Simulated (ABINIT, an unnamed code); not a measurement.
# AlP (F-43m): G0W0 with ABINIT, start to end

Aim: the G0W0 gap of AlP (F-43m) on PBE, step by step.

Main program and level: ABINIT 10.8.3; PBE and many-body steps on it, plane waves.

Most raw output is cut from this account.

### Step 1. The structure

The structure is cubic, space group F-43m (No. 216). Conventional cell: a = 5.473 Å, b = 5.473 Å, c = 5.473 Å, α = 90.00°, β = 90.00°, γ = 90.00°. Nearest to Al lie 4 P at 2.37 Å. P has 4 Al at 2.37 Å nearest. Farther neighbours are not listed.

The cell and positions are those that the Materials Project relaxed with its own functionals (PBE, PBE+U or r2SCAN), kept fixed.

### Step 2. Ground state

This step: ABINIT 10.8.3; DFT, PBE, plane waves, norm-conserving pseudopotentials.

The ground-state density comes first.

run.abi

```
acell 3*1.0 Angstrom
rprim 
  -0.000000000000 2.736483713000 2.736483713000
  2.736483713000 -0.000000000000 2.736483713000
  2.736483713000 2.736483713000 -0.000000000000
ntypat 2
znucl 13 15
natom 2
typat 1 2
xred 
  0.000000000000 0.000000000000 0.000000000000
  0.750000000000 0.750000000000 0.750000000000
pp_dirpath "pseudos"
pseudos "Al.upf, P.upf"
ecut 18
ngkpt 6 6 6
nshiftk 1
shiftk 0 0 0
kptopt 1
chksymbreak 0
nband 9
occopt 1
tolvrs 1e-10
nstep 60
prtwf 0
optforces 0
optstress 0
indata_prefix "in"
outdata_prefix "out"
tmpdata_prefix "tmp"
```

Launch:

```sh
$ OMP_NUM_THREADS=1 mpirun -n 4 abinit run.abi > log
```

The job ended after 3.7 s (4 MPI ranks of Intel Xeon 6975P-C (Granite Rapids), shared host; peak memory 0.28 GiB; 13 s of CPU time).

This step gave:

* total energy: -252.7480 eV
* gap: 1.588 eV
* k of the valence top: 0, 0, 0
* k of the conduction bottom: 0.5, 0.5, 0
* least direct gap: 3.223 eV

The gap is indirect, with the least direct gap 1.64 eV higher.

### Step 3. Bands along the symmetry lines

Levels along a band path, at the cheap level, show where the edges lie and whether the meshes to come will hold them.

run.abi

```
acell 3*1.0 Angstrom
rprim 
  -0.000000000000 2.736483713000 2.736483713000
  2.736483713000 -0.000000000000 2.736483713000
  2.736483713000 2.736483713000 -0.000000000000
ntypat 2
znucl 13 15
natom 2
typat 1 2
xred 
  0.000000000000 0.000000000000 0.000000000000
  0.750000000000 0.750000000000 0.750000000000
pp_dirpath "pseudos"
pseudos "Al.upf, P.upf"
ecut 18
iscf -2
irdden 1
kptopt 0
nkpt 50
kpt 
  0.00000000 0.00000000 0.00000000
  -0.06250000 -0.06250000 0.00000000
  -0.12500000 -0.12500000 0.00000000
  -0.18750000 -0.18750000 0.00000000
  -0.25000000 -0.25000000 0.00000000
  -0.31250000 -0.31250000 0.00000000
  -0.37500000 -0.37500000 0.00000000
  -0.43750000 -0.43750000 0.00000000
  -0.50000000 -0.50000000 0.00000000
  -0.48437500 -0.48437500 0.03125000
  -0.46875000 -0.46875000 0.06250000
  -0.45312500 -0.45312500 0.09375000
  -0.43750000 -0.43750000 0.12500000
  -0.42187500 -0.42187500 0.15625000
  -0.40625000 -0.40625000 0.18750000
  -0.39062500 -0.39062500 0.21875000
  -0.37500000 -0.37500000 0.25000000
  -0.37500000 0.00000000 0.37500000
  -0.32812500 0.00000000 0.32812500
  -0.28125000 0.00000000 0.28125000
  -0.23437500 0.00000000 0.23437500
  -0.18750000 0.00000000 0.18750000
  -0.14062500 0.00000000 0.14062500
  -0.09375000 0.00000000 0.09375000
  -0.04687500 0.00000000 0.04687500
  0.00000000 0.00000000 0.00000000
  0.00000000 0.00000000 0.06250000
  0.00000000 0.00000000 0.12500000
  0.00000000 0.00000000 0.18750000
  0.00000000 0.00000000 0.25000000
  0.00000000 0.00000000 0.31250000
  0.00000000 0.00000000 0.37500000
  0.00000000 0.00000000 0.43750000
  0.00000000 0.00000000 0.50000000
  -0.06250000 -0.03125000 0.46875000
  -0.12500000 -0.06250000 0.43750000
  -0.18750000 -0.09375000 0.40625000
  -0.25000000 -0.12500000 0.37500000
  -0.31250000 -0.15625000 0.34375000
  -0.37500000 -0.18750000 0.31250000
  -0.43750000 -0.21875000 0.28125000
  -0.50000000 -0.25000000 0.25000000
  -0.50000000 -0.28125000 0.21875000
  -0.50000000 -0.31250000 0.18750000
  -0.50000000 -0.34375000 0.15625000
  -0.50000000 -0.37500000 0.12500000
  -0.50000000 -0.40625000 0.09375000
  -0.50000000 -0.43750000 0.06250000
  -0.50000000 -0.46875000 0.03125000
  -0.50000000 -0.50000000 0.00000000
istwfk *1
nband 11
nbdbuf 2
tolwfr 1e-08
nstep 40
prtwf 0
prtvol 0
indata_prefix "in"
outdata_prefix "out"
tmpdata_prefix "tmp"
```

It took 4.4 s on 4 MPI ranks; peak memory 0.26 GiB; 15 s of CPU time.

Numbers from this step:

| Item | Value |
| --- | --- |
| gap | 1.588 eV |
| k of the valence top | 0, 0, 0 |
| k of the conduction bottom | -0.5, -0.5, 0 |
| least direct gap | 3.223 eV |

The gap is 1.588 eV, as in the run before at this level.

Electronic bands along the path, in eV, zero at the top of the highest filled band; v1 is the highest filled band, c1 the lowest empty one:

| point | v4 | v3 | v2 | v1 | c1 | c2 | c3 | c4 |
| --- | --- | --- | --- | --- | --- | --- | --- | --- |
| Γ | -11.47 | 0.00 | 0.00 | 0.00 | 3.22 | 4.55 | 4.55 | 4.55 |
| halfway | -10.59 | -2.89 | -1.28 | -1.28 | 2.86 | 4.07 | 7.05 | 7.05 |
| X | -9.15 | -5.28 | -2.09 | -2.09 | 1.59 | 2.47 | 10.99 | 10.99 |
| halfway | -9.14 | -5.20 | -2.66 | -2.00 | 1.96 | 3.20 | 9.91 | 10.24 |
| U | -9.18 | -5.00 | -3.39 | -1.72 | 2.44 | 5.10 | 8.42 | 8.69 |
| jump to K | -9.18 | -5.00 | -3.39 | -1.72 | 2.44 | 5.10 | 8.42 | 8.69 |
| halfway | -10.51 | -3.42 | -1.93 | -0.42 | 4.26 | 5.24 | 5.48 | 6.16 |
| Γ | -11.47 | 0.00 | 0.00 | 0.00 | 3.22 | 4.55 | 4.55 | 4.55 |
| halfway | -10.82 | -3.16 | -0.44 | -0.44 | 3.29 | 5.13 | 5.13 | 6.88 |
| L | -9.81 | -5.50 | -0.76 | -0.76 | 2.78 | 4.81 | 4.81 | 8.25 |
| halfway | -9.50 | -5.14 | -2.58 | -1.47 | 3.94 | 4.52 | 6.86 | 7.67 |
| W | -9.10 | -4.90 | -3.15 | -2.79 | 4.32 | 5.90 | 6.14 | 6.35 |
| halfway | -9.13 | -5.12 | -2.63 | -2.49 | 2.66 | 3.58 | 8.61 | 8.98 |
| X | -9.15 | -5.28 | -2.09 | -2.09 | 1.59 | 2.47 | 10.99 | 10.99 |

### Step 4. Empty states on the mesh, 6×6×6 mesh, 236 bands

The sums over transitions need many empty states on a uniform mesh; this step solves for them.

run.abi

```
acell 3*1.0 Angstrom
rprim 
  -0.000000000000 2.736483713000 2.736483713000
  2.736483713000 -0.000000000000 2.736483713000
  2.736483713000 2.736483713000 -0.000000000000
ntypat 2
znucl 13 15
natom 2
typat 1 2
xred 
  0.000000000000 0.000000000000 0.000000000000
  0.750000000000 0.750000000000 0.750000000000
pp_dirpath "pseudos"
pseudos "Al.upf, P.upf"
ecut 18
ngkpt 6 6 6
nshiftk 1
shiftk 0 0 0
kptopt 1
chksymbreak 0
irdden 1
istwfk *1
nband 236
prtvol 0
optdriver 6
gwr_task "HDIAGO"
paral_kgb 0
occopt 1
indata_prefix "in"
outdata_prefix "out"
tmpdata_prefix "tmp"
```

Run time: 6.3 s. Hardware: 4 MPI ranks; peak memory 0.47 GiB.

Numbers from this step:

```
gap                                                           : 1.587 eV
k of the valence top                                          : 0, 0, 0
k of the conduction bottom                                    : 0.5, 0.5, 0
least direct gap                                              : 3.223 eV
k points computed                                             : 16
lowest point of the top converged band, above the valence top : 166.8560 eV
```

On this mesh the gap is 1.587 eV.

### Step 5. Screening, 6×6×6 mesh, 228 bands, screening to 239.5 eV

The RPA dielectric matrix is built and inverted for each q.

This step: RPA screening on PBE, plane waves, norm-conserving pseudopotentials.

Edit run.abi of step 4 so:

```diff
@@ -20,10 +20,11 @@
 chksymbreak 0
-irdden 1
 istwfk *1
-nband 236
-prtvol 0
-optdriver 6
-gwr_task "HDIAGO"
-paral_kgb 0
 occopt 1
+irdwfk 1
+optdriver 3
+nband 228
+ecuteps 8.8
+inclvkb 2
+awtr 1
+symchi 1
 indata_prefix "in"
```

Run time: 2.5 min. Hardware: 4 MPI ranks; peak memory 1.4 GiB.

Numbers from this step:

```
ε∞ with local fields, on this mesh, along the program's q direction : 8.330
the same without local fields                                       : 9.586
plasma frequency                                                    : 16.41 eV
plane waves in the screening matrix                                 : 331
```

Local fields lower ε∞ by 13 %.

### Step 6. Self-energy, 6×6×6 mesh, 228 bands, screening to 239.5 eV

The self-energy is evaluated for the states that the input lists, and the levels follow from it, in one-shot runs by the linearised quasiparticle equation.

This step: G0W0 on PBE, plane waves, norm-conserving pseudopotentials.

Edit run.abi of step 5 so:

```diff
@@ -23,8 +23,17 @@
 irdwfk 1
-optdriver 3
+optdriver 4
 nband 228
+gwcalctyp 0
+ecutsigx 18
+symsigma 1
+nkptgw 2
+kptgw 
+  0.0000000000 0.0000000000 0.0000000000
+  0.5000000000 0.5000000000 0.0000000000
+bdgw 
+  2 8
+  3 6
 ecuteps 8.8
-inclvkb 2
-awtr 1
-symchi 1
+irdscr 1
+ppmodel 1
 indata_prefix "in"
```

It took 63 s on 4 MPI ranks; peak memory 1.6 GiB.

Numbers from this step:

```yaml
g0w0_gap_on_the_points_computed: 2.412 eV
starting_gap_on_the_mesh: 1.587 eV
k_of_the_valence_top: 0, 0, 0
k_of_the_conduction_bottom: 0.5, 0.5, 0
z_at_the_valence_top: 0.764
z_at_the_conduction_bottom: 0.793
least_direct_g0w0_gap_on_the_computed_points: 4.132 eV
```

The gap on the mesh goes from 1.59 eV to 2.41 eV, a correction of +0.82 eV.

Limits: finite bands, cutoff and mesh. v1 is the top filled band, c1 the lowest empty one. The levels before and after the correction (eV, zero at the valence-band top of each column):

|  | conduction bottom | valence top |
| --- | --- | --- |
| Kohn-Sham | 1.59 | 0.00 |
| G0W0 | 2.41 | 0.00 |

|  | level | energy (eV) |
| --- | --- | --- |
| Kohn-Sham | Γ v3-v1 | 0.000 |
| Kohn-Sham | Γ c1 | 3.223 |
| Kohn-Sham | Γ c2-c4 | 4.548 |
| Kohn-Sham | (0.5 0.5 0) v2-v1 | -2.091 |
| Kohn-Sham | (0.5 0.5 0) c1 | 1.587 |
| Kohn-Sham | (0.5 0.5 0) c2 | 2.472 |
| G0W0 | Γ v3-v1 | 0.000 |
| G0W0 | Γ c1 | 4.132 |
| G0W0 | Γ c2-c4 | 5.531 |
| G0W0 | (0.5 0.5 0) v2-v1 | -2.181 |
| G0W0 | (0.5 0.5 0) c1 | 2.412 |
| G0W0 | (0.5 0.5 0) c2 | 3.412 |

### Step 7. Where the time went

Times are wall times on 4 MPI ranks of Intel Xeon 6975P-C (Granite Rapids), shared host, good to a factor of about two.

| step | time | share | memory (GiB) |
| --- | --- | --- | --- |
| ground state | 3.7 s | 2 % | 0.28 |
| bands along the symmetry lines | 4.4 s | 2 % | 0.26 |
| empty states on the mesh | 6.3 s | 3 % | 0.47 |
| screening | 2.5 min | 65 % | 1.4 |
| self-energy | 63 s | 28 % | 1.6 |

### Step 8. Results

```
PBE gap              : 1.59 eV, indirect
G0W0 gap on the mesh : 2.41 eV
GW settings          : 6×6×6 mesh, 228 bands, screening to 239.5 eV, Godby-Needs plasmon pole
known limits         : not at the basis limit
```

G0W0 moves the gap on the mesh from 1.59 eV to 2.41 eV (+0.82 eV), with Z of 0.76 and 0.79 at the edges. Local fields lower the RPA ε∞ on this mesh from 9.59 to 8.33. Only 2 of the mesh's irreducible points were corrected, so a valley elsewhere could overtake. The dearest step here is «screening». Bands and cutoff are finite, so the gap is not at the basis limit. The miss can reach some tenths of an eV and take either sign; the mesh is an error of its own. In the G0W0 run levels were corrected at 2 k points alone, so a gap called «on the mesh» is the least over those, and an edge elsewhere would be missed.

[Paths, hosts, dates, memory and timing lines, banners, echoed tables and standing remarks are left out of the program output.]

[Logs are printed without paths, hosts, clocks, repeated set-up lines and the standing remarks that a program may print on its own settings, such as how far it seeks lower states.]

[Runs of the session that timed out or met a known fault of the program may be left out.]

[Hosts, paths, dates, database ids (printed as entryN), source tags and the programs' standing remarks are cut or masked in the printed files.]

[G0W0 gaps are taken among the corrected bands and points alone; a level outside them can change the order at an edge.]

[Where the unnamed code stands beside ABINIT at settings called matched, ABINIT's density can come from a denser mesh and the files from another edition; pairs whose starting gaps differed by over 0.03 eV were left out, so agreement reads better than it is.]
